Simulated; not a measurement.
# Calculated records

```
! title: Lattice dynamics of Cu (Fm-3m, 1 atom in the cell)
! method: DFT PBEsol, scalar-relativistic, plane waves, PAW; PAW set soft_1
! program: unnamed code
! settings of one run: cutoff 420 eV, 24×24×24 k-mesh, 4×4×4 q-mesh, Methfessel-Paxton occupations, smearing width 0.2 eV, PAW set soft 1
! cost: 3 runs, 5.2 min in all on 4 threads of Arm Neoverse V2, shared host (the runs of this entry)
! notes: With no gap, or one that is small against the smearing, the frequencies hang on the k mesh and the smearing, most of all near Kohn anomalies. The PAW files were made for PBE and serve the other functionals too. These are harmonic frequencies at zero temperature: anharmonic shifts, linewidths and thermal expansion are left out.
! space group after relaxation (within 0.01 Å): Fm-3m
! volume per atom: 11.3 Å³
! electronic character: no gap on this mesh
! lowest mode on the q mesh (acoustic modes at Γ apart): 84.8 cm⁻¹
! highest frequency on the path or at a solved wavevector: 262 cm⁻¹
! zero-point energy per atom: 32.5 meV
! heat capacity at 300 K: 23.4 J/(mol atoms K)
! vibrational entropy at 300 K: 31.4 J/(mol atoms K)
! Debye temperature (second moment): 338 K
! imaginary modes on the 4×4×4 q mesh: none
CELL_PARAMETERS angstrom
0.00000 1.78171 1.78171
1.78171 0.00000 1.78171
1.78171 1.78171 0.00000
ATOMIC_POSITIONS crystal
Cu 0.00000 0.00000 0.00000
```

[Logs are printed without paths, hosts, clocks, repeated set-up lines and the standing remarks that a program may print on its own settings, such as how far it seeks lower states.]

[Hosts, paths, dates, database ids (printed as entryN), source tags and the programs' standing remarks are cut or masked in the printed files.]
